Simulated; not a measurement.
# MnCu2SnS4: which magnetic order is lowest

A self-consistent run ends on one state, which hangs on the start. Several orders of MnCu2SnS4 are therefore started and their energies compared.

Program: an electronic-structure code. Level of theory: PBEsol with U = 4.8 eV on Cu d and U = 3.2 eV on Mn d; plane-wave spin-polarised DFT, collinear, default PAW files, self-consistent single point. Results are calculated unless marked as measured.

Report form: the programs' logs are mostly left out.

**1. Set-up**

The structure is tetragonal, space group I-42m (No. 121). Conventional cell: a = 5.506 Å, b = 5.506 Å, c = 10.835 Å, α = 90.00°, β = 90.00°, γ = 90.00°. Nearest to Mn lie 4 S at 2.40 Å. Nearest to Cu lie 4 S at 2.31 Å. Sn has 4 S at 2.47 Å nearest. Nearest to S lie 2 Cu at 2.31 Å and 1 Mn at 2.40 Å and 1 Sn at 2.47 Å. Farther neighbours and most contacts between anions are not listed.

**2. Order 1, typed as ferro +++**

The density is converged from the given moments; the state reached depends on that start.

All moments start parallel, the simplest order.

The input, input.yaml:

```yaml
crystal:
  lattice:
    - [-2.753128, 2.753128, 5.417614]
    - [2.753128, -2.753128, 5.417614]
    - [2.753128, 2.753128, -5.417614]
  atoms:
    - { symbol: Mn, position: [0.0, 0.0, 0.0], spin: 4.5 }
    - { symbol: Cu, position: [0.75, 0.25, 0.5], spin: 1.0 }
    - { symbol: Cu, position: [0.25, 0.75, 0.5], spin: 1.0 }
    - { symbol: Sn, position: [0.5, 0.5, 0.0] }
    - { symbol: S, position: [0.379198, 0.88998, 0.0] }
    - { symbol: S, position: [0.88998, 0.379198, 0.0] }
    - { symbol: S, position: [0.620802, 0.620802, 0.510782] }
    - { symbol: S, position: [0.11002, 0.11002, 0.489218] }
magnetization:
  spin_polarized: true
kpoints:
  mp_grid: { grid: [6, 6, 6] }
hamiltonian:
  xc: pbesol
  hubbard:
    sites:
      - { species: Cu, l: d, u_eff: 4.8 }
      - { species: Mn, l: d, u_eff: 3.2 }
    projectors: ortho-atomic
scf:
  occupations: { method: fermi_dirac, width: 0.05 }
checkpoint:
  write: ground.run
  compress: false
  write_wavefunctions: false
  write_every: 100000
```

On the command line:

```sh
$ dft run input.yaml --threads 4 --pin off --max-ram 8192MiB --backend cpu --events-out ev --progress --plain --runs-dir out
```

Run time: 27 s. Hardware: 4 threads of Arm Neoverse V1, shared host; peak memory 0.87 GiB; 1.7 min of CPU time.

Site moment by atom:

| atom | site moment (μB) |
| --- | --- |
| Mn1 | 4.20 |
| Cu2 | 0.02 |
| Cu3 | 0.02 |
| Sn4 | 0.02 |
| S5 | 0.02 |
| S6 | 0.02 |
| S7 | 0.02 |
| S8 | 0.02 |

The run ends ferromagnetic, with moments up to 4.20 μB; some typed moments fell under 0.15 μB.

**3. Run 2 (ferri +−−)**

Now an order with opposed moments, at the same cutoff and smearing.

The shells start from the occupation matrices of the lowest run so far, in the hope that the orders share one orbital state.

The input, input.yaml:

```yaml
crystal:
  lattice:
    - [-2.753128, 2.753128, 5.417614]
    - [2.753128, -2.753128, 5.417614]
    - [2.753128, 2.753128, -5.417614]
  atoms:
    - { symbol: Mn, position: [0.0, 0.0, 0.0], spin: 4.5 }
    - { symbol: Cu, position: [0.75, 0.25, 0.5], spin: -1.0 }
    - { symbol: Cu, position: [0.25, 0.75, 0.5], spin: -1.0 }
    - { symbol: Sn, position: [0.5, 0.5, 0.0] }
    - { symbol: S, position: [0.379198, 0.88998, 0.0] }
    - { symbol: S, position: [0.88998, 0.379198, 0.0] }
    - { symbol: S, position: [0.620802, 0.620802, 0.510782] }
    - { symbol: S, position: [0.11002, 0.11002, 0.489218] }
magnetization:
  spin_polarized: true
kpoints:
  mp_grid: { grid: [6, 6, 6] }
hamiltonian:
  xc: pbesol
  hubbard:
    occupation_matrices:
      a0_more:
        matrix:
          - [0.9892, 0.0, 0.0, 0.0, 0.0]
          - [0.0, 0.9866, 0.0, 0.0, 0.0]
          - [0.0, 0.0, 0.9866, 0.0, 0.0]
          - [0.0, 0.0, 0.0, 0.9955, 0.0]
          - [0.0, 0.0, 0.0, 0.0, 0.9894]
      a0_less:
        matrix:
          - [0.0259, 0.0, 0.0, 0.0, 0.0]
          - [0.0, 0.1079, 0.0, 0.0, 0.0]
          - [0.0, 0.0, 0.1079, 0.0, 0.0]
          - [0.0, 0.0, 0.0, 0.0422, 0.0]
          - [0.0, 0.0, 0.0, 0.0, 0.1068]
      a1_more:
        matrix:
          - [0.9918, 0.0, 0.0, 0.0, 0.0]
          - [0.0, 0.9869, 0.0, 0.0, 0.0]
          - [0.0, 0.0, 0.9869, 0.0, 0.0]
          - [0.0, 0.0, 0.0, 0.9875, 0.0049]
          - [0.0, 0.0, 0.0, 0.0049, 0.9826]
      a1_less:
        matrix:
          - [0.991, 0.0, 0.0, 0.0, 0.0]
          - [0.0, 0.9844, 0.0, 0.0, 0.0]
          - [0.0, 0.0, 0.9844, 0.0, 0.0]
          - [0.0, 0.0, 0.0, 0.9866, 0.0034]
          - [0.0, 0.0, 0.0, 0.0034, 0.9792]
      a2_more:
        matrix:
          - [0.9918, 0.0, 0.0, 0.0, 0.0]
          - [0.0, 0.9869, 0.0, 0.0, 0.0]
          - [0.0, 0.0, 0.9869, 0.0, 0.0]
          - [0.0, 0.0, 0.0, 0.9875, -0.0049]
          - [0.0, 0.0, 0.0, -0.0049, 0.9826]
      a2_less:
        matrix:
          - [0.991, 0.0, 0.0, 0.0, 0.0]
          - [0.0, 0.9844, 0.0, 0.0, 0.0]
          - [0.0, 0.0, 0.9844, 0.0, 0.0]
          - [0.0, 0.0, 0.0, 0.9866, -0.0034]
          - [0.0, 0.0, 0.0, -0.0034, 0.9792]
    sites:
      - { site: 0, l: d, u_eff: 3.2, starting_ns: [{ spin: up, occupation_matrix: a0_more }, { spin: down, occupation_matrix: a0_less }] }
      - { site: 1, l: d, u_eff: 4.8, starting_ns: [{ spin: up, occupation_matrix: a1_less }, { spin: down, occupation_matrix: a1_more }] }
      - { site: 2, l: d, u_eff: 4.8, starting_ns: [{ spin: up, occupation_matrix: a2_less }, { spin: down, occupation_matrix: a2_more }] }
    projectors: ortho-atomic
scf:
  occupations: { method: fermi_dirac, width: 0.05 }
  lower_state_search: "off"
checkpoint:
  write: ground.run
  compress: false
  write_wavefunctions: false
  write_every: 100000
```

Run time: 26 s. Hardware: 4 threads; peak memory 0.88 GiB; 1.7 min of CPU time.

Site moment by atom:

| atom | site moment (μB) |
| --- | --- |
| Mn1 | 4.20 |
| Cu2 | 0.02 |
| Cu3 | 0.02 |
| Sn4 | 0.02 |
| S5 | 0.02 |
| S6 | 0.02 |
| S7 | 0.02 |
| S8 | 0.02 |

The run ends ferromagnetic, with moments up to 4.20 μB; some typed moments fell under 0.15 μB.

**4. Start 3: antiferro q=(0,1/2,0) +−+−+−**

Wavevectors q are in fractions of the reciprocal vectors of the first cell as typed.

The shells start from the occupation matrices of the lowest run so far, in the hope that the orders share one orbital state.

The cell is doubled to 16 atoms to hold this order.

Changes to input.yaml since step 3:

```diff
@@ -3,3 +3,3 @@
     - [-2.753128, 2.753128, 5.417614]
-    - [2.753128, -2.753128, 5.417614]
+    - [5.506256, -5.506256, 10.835228]
     - [2.753128, 2.753128, -5.417614]
@@ -7,9 +7,17 @@
     - { symbol: Mn, position: [0.0, 0.0, 0.0], spin: 4.5 }
-    - { symbol: Cu, position: [0.75, 0.25, 0.5], spin: -1.0 }
-    - { symbol: Cu, position: [0.25, 0.75, 0.5], spin: -1.0 }
-    - { symbol: Sn, position: [0.5, 0.5, 0.0] }
-    - { symbol: S, position: [0.379198, 0.88998, 0.0] }
-    - { symbol: S, position: [0.88998, 0.379198, 0.0] }
-    - { symbol: S, position: [0.620802, 0.620802, 0.510782] }
-    - { symbol: S, position: [0.11002, 0.11002, 0.489218] }
+    - { symbol: Mn, position: [0.0, 0.5, 0.0], spin: -4.5 }
+    - { symbol: Cu, position: [0.75, 0.125, 0.5], spin: 1.0 }
+    - { symbol: Cu, position: [0.75, 0.625, 0.5], spin: -1.0 }
+    - { symbol: Cu, position: [0.25, 0.375, 0.5], spin: 1.0 }
+    - { symbol: Cu, position: [0.25, 0.875, 0.5], spin: -1.0 }
+    - { symbol: Sn, position: [0.5, 0.25, 0.0] }
+    - { symbol: Sn, position: [0.5, 0.75, 0.0] }
+    - { symbol: S, position: [0.379198, 0.44499, 0.0] }
+    - { symbol: S, position: [0.379198, 0.94499, 0.0] }
+    - { symbol: S, position: [0.88998, 0.189599, 0.0] }
+    - { symbol: S, position: [0.88998, 0.689599, 0.0] }
+    - { symbol: S, position: [0.620802, 0.310401, 0.510782] }
+    - { symbol: S, position: [0.620802, 0.810401, 0.510782] }
+    - { symbol: S, position: [0.11002, 0.05501, 0.489218] }
+    - { symbol: S, position: [0.11002, 0.55501, 0.489218] }
 magnetization:
@@ -17,3 +25,3 @@
 kpoints:
-  mp_grid: { grid: [6, 6, 6] }
+  mp_grid: { grid: [6, 3, 6] }
 hamiltonian:
@@ -66,4 +74,7 @@
       - { site: 0, l: d, u_eff: 3.2, starting_ns: [{ spin: up, occupation_matrix: a0_more }, { spin: down, occupation_matrix: a0_less }] }
-      - { site: 1, l: d, u_eff: 4.8, starting_ns: [{ spin: up, occupation_matrix: a1_less }, { spin: down, occupation_matrix: a1_more }] }
-      - { site: 2, l: d, u_eff: 4.8, starting_ns: [{ spin: up, occupation_matrix: a2_less }, { spin: down, occupation_matrix: a2_more }] }
+      - { site: 1, l: d, u_eff: 3.2, starting_ns: [{ spin: up, occupation_matrix: a0_less }, { spin: down, occupation_matrix: a0_more }] }
+      - { site: 2, l: d, u_eff: 4.8, starting_ns: [{ spin: up, occupation_matrix: a1_more }, { spin: down, occupation_matrix: a1_less }] }
+      - { site: 3, l: d, u_eff: 4.8, starting_ns: [{ spin: up, occupation_matrix: a1_less }, { spin: down, occupation_matrix: a1_more }] }
+      - { site: 4, l: d, u_eff: 4.8, starting_ns: [{ spin: up, occupation_matrix: a2_more }, { spin: down, occupation_matrix: a2_less }] }
+      - { site: 5, l: d, u_eff: 4.8, starting_ns: [{ spin: up, occupation_matrix: a2_less }, { spin: down, occupation_matrix: a2_more }] }
     projectors: ortho-atomic
```

The job ended after 2.4 min (4 threads; peak memory 3.3 GiB; 9.6 min of CPU time).

Site moment by atom:

| atom | site moment (μB) |
| --- | --- |
| Mn1 | 4.19 |
| Mn2 | -4.19 |
| Cu3 | 0.01 |
| Cu4 | -0.01 |
| Cu5 | -0.01 |
| Cu6 | 0.01 |
| Sn7 | 0.00 |
| Sn8 | 0.00 |
| S9 | 0.00 |
| S10 | 0.00 |
| S11 | 0.00 |
| S12 | 0.00 |
| S13 | 0.00 |
| S14 | 0.00 |
| S15 | 0.00 |
| S16 | 0.00 |

The run ends antiferromagnetic, with moments up to 4.19 μB; some typed moments fell under 0.15 μB, 1.17 meV an atom below the first run in free energy.

**5. Start 4: antiferro q=(0,0,1/2) +−+−+−**

The shells start from the occupation matrices of the lowest run so far, in the hope that the orders share one orbital state.

This order needs a doubled cell of 16 atoms.

This run holds the same structure in another cell (b 13.343 → 6.672 Å, c 6.672 → 13.343 Å).

The input, input.yaml:

```yaml
crystal:
  lattice:
    - [-2.753128, 2.753128, 5.417614]
    - [2.753128, -2.753128, 5.417614]
    - [5.506256, 5.506256, -10.835228]
  atoms:
    - { symbol: Mn, position: [0.0, 0.0, 0.0], spin: 4.5 }
    - { symbol: Mn, position: [0.0, 0.0, 0.5], spin: -4.5 }
    - { symbol: Cu, position: [0.75, 0.25, 0.25], spin: 1.0 }
    - { symbol: Cu, position: [0.75, 0.25, 0.75], spin: -1.0 }
    - { symbol: Cu, position: [0.25, 0.75, 0.25], spin: 1.0 }
    - { symbol: Cu, position: [0.25, 0.75, 0.75], spin: -1.0 }
    - { symbol: Sn, position: [0.5, 0.5, 0.0] }
    - { symbol: Sn, position: [0.5, 0.5, 0.5] }
    - { symbol: S, position: [0.379198, 0.88998, 0.0] }
    - { symbol: S, position: [0.379198, 0.88998, 0.5] }
    - { symbol: S, position: [0.88998, 0.379198, 0.0] }
    - { symbol: S, position: [0.88998, 0.379198, 0.5] }
    - { symbol: S, position: [0.620802, 0.620802, 0.255391] }
    - { symbol: S, position: [0.620802, 0.620802, 0.755391] }
    - { symbol: S, position: [0.11002, 0.11002, 0.244609] }
    - { symbol: S, position: [0.11002, 0.11002, 0.744609] }
magnetization:
  spin_polarized: true
kpoints:
  mp_grid: { grid: [6, 6, 3] }
hamiltonian:
  xc: pbesol
  hubbard:
    occupation_matrices:
      a0_more:
        matrix:
          - [0.9887, 0.0, 0.0, 0.0, 0.0]
          - [0.0, 0.9862, 0.0, 0.0, 0.0]
          - [0.0, 0.0, 0.9861, 0.0, -0.0001]
          - [0.0, 0.0, 0.0, 0.9954, 0.0]
          - [0.0, 0.0, -0.0001, 0.0, 0.9893]
      a0_less:
        matrix:
          - [0.0271, -0.0001, 0.0, -0.0001, 0.0]
          - [-0.0001, 0.1094, 0.0, -0.0001, 0.0]
          - [0.0, 0.0, 0.1094, 0.0, 0.0]
          - [-0.0001, -0.0001, 0.0, 0.0425, 0.0]
          - [0.0, 0.0, 0.0, 0.0, 0.1069]
      a1_more:
        matrix:
          - [0.9915, 0.0002, 0.0004, -0.0002, -0.0002]
          - [0.0002, 0.9866, -0.0003, 0.0001, 0.0004]
          - [0.0004, -0.0003, 0.9858, 0.0003, 0.0009]
          - [-0.0002, 0.0001, 0.0003, 0.9871, 0.0047]
          - [-0.0002, 0.0004, 0.0009, 0.0047, 0.9815]
      a1_less:
        matrix:
          - [0.9913, -0.0002, -0.0004, 0.0002, 0.0002]
          - [-0.0002, 0.9848, 0.0003, -0.0001, -0.0004]
          - [-0.0004, 0.0003, 0.9856, -0.0003, -0.0009]
          - [0.0002, -0.0001, -0.0003, 0.987, 0.0036]
          - [0.0002, -0.0004, -0.0009, 0.0036, 0.9802]
      a2_more:
        matrix:
          - [0.9915, 0.0002, -0.0004, -0.0002, 0.0002]
          - [0.0002, 0.9866, 0.0003, 0.0001, -0.0004]
          - [-0.0004, 0.0003, 0.9858, -0.0003, 0.0009]
          - [-0.0002, 0.0001, -0.0003, 0.9871, -0.0047]
          - [0.0002, -0.0004, 0.0009, -0.0047, 0.9815]
      a2_less:
        matrix:
          - [0.9913, -0.0002, 0.0004, 0.0002, -0.0002]
          - [-0.0002, 0.9848, -0.0003, -0.0001, 0.0004]
          - [0.0004, -0.0003, 0.9856, 0.0003, -0.0009]
          - [0.0002, -0.0001, 0.0003, 0.987, -0.0036]
          - [-0.0002, 0.0004, -0.0009, -0.0036, 0.9802]
    sites:
      - { site: 0, l: d, u_eff: 3.2, starting_ns: [{ spin: up, occupation_matrix: a0_more }, { spin: down, occupation_matrix: a0_less }] }
      - { site: 1, l: d, u_eff: 3.2, starting_ns: [{ spin: up, occupation_matrix: a0_less }, { spin: down, occupation_matrix: a0_more }] }
      - { site: 2, l: d, u_eff: 4.8, starting_ns: [{ spin: up, occupation_matrix: a1_more }, { spin: down, occupation_matrix: a1_less }] }
      - { site: 3, l: d, u_eff: 4.8, starting_ns: [{ spin: up, occupation_matrix: a1_less }, { spin: down, occupation_matrix: a1_more }] }
      - { site: 4, l: d, u_eff: 4.8, starting_ns: [{ spin: up, occupation_matrix: a2_more }, { spin: down, occupation_matrix: a2_less }] }
      - { site: 5, l: d, u_eff: 4.8, starting_ns: [{ spin: up, occupation_matrix: a2_less }, { spin: down, occupation_matrix: a2_more }] }
    projectors: ortho-atomic
scf:
  occupations: { method: fermi_dirac, width: 0.05 }
  lower_state_search: "off"
checkpoint:
  write: ground.run
  compress: false
  write_wavefunctions: false
  write_every: 100000
```

The job ended after 2.2 min (4 threads; peak memory 3.3 GiB; 8.8 min of CPU time).

The run ends antiferromagnetic, with moments up to 4.19 μB; some typed moments fell under 0.15 μB, 0.551 meV an atom below the first run in free energy.

**6. Order 5, typed as antiferro q=(0,0,1/2) +−+−−+**

The shells start from the occupation matrices of the lowest run so far, in the hope that the orders share one orbital state.

This order needs a doubled cell of 16 atoms.

Changes to input.yaml since step 5:

```diff
@@ -10,4 +10,4 @@
     - { symbol: Cu, position: [0.75, 0.25, 0.75], spin: -1.0 }
-    - { symbol: Cu, position: [0.25, 0.75, 0.25], spin: 1.0 }
-    - { symbol: Cu, position: [0.25, 0.75, 0.75], spin: -1.0 }
+    - { symbol: Cu, position: [0.25, 0.75, 0.25], spin: -1.0 }
+    - { symbol: Cu, position: [0.25, 0.75, 0.75], spin: 1.0 }
     - { symbol: Sn, position: [0.5, 0.5, 0.0] }
@@ -77,4 +77,4 @@
       - { site: 3, l: d, u_eff: 4.8, starting_ns: [{ spin: up, occupation_matrix: a1_less }, { spin: down, occupation_matrix: a1_more }] }
-      - { site: 4, l: d, u_eff: 4.8, starting_ns: [{ spin: up, occupation_matrix: a2_more }, { spin: down, occupation_matrix: a2_less }] }
-      - { site: 5, l: d, u_eff: 4.8, starting_ns: [{ spin: up, occupation_matrix: a2_less }, { spin: down, occupation_matrix: a2_more }] }
+      - { site: 4, l: d, u_eff: 4.8, starting_ns: [{ spin: up, occupation_matrix: a2_less }, { spin: down, occupation_matrix: a2_more }] }
+      - { site: 5, l: d, u_eff: 4.8, starting_ns: [{ spin: up, occupation_matrix: a2_more }, { spin: down, occupation_matrix: a2_less }] }
     projectors: ortho-atomic
```

Run time: 2.2 min. Hardware: 4 threads; peak memory 3.3 GiB; 8.7 min of CPU time.

The run ends antiferromagnetic, with moments up to 4.19 μB; some typed moments fell under 0.15 μB, 0.551 meV an atom below the first run in free energy.

[end of part 1 of 2]

[Logs and program files are shortened in this print: banners, set-up blocks, solver, clock and traceback lines can be left out without a mark of their own.]

[Logs are printed without paths, hosts, clocks, repeated set-up lines and the standing remarks that a program may print on its own settings, such as how far it seeks lower states.]

[Hosts, paths, dates, database ids (printed as entryN), source tags and the programs' standing remarks are cut or masked in the printed files.]

[Where a cell is said to come from a database of computed structures, the database is the Materials Project.]
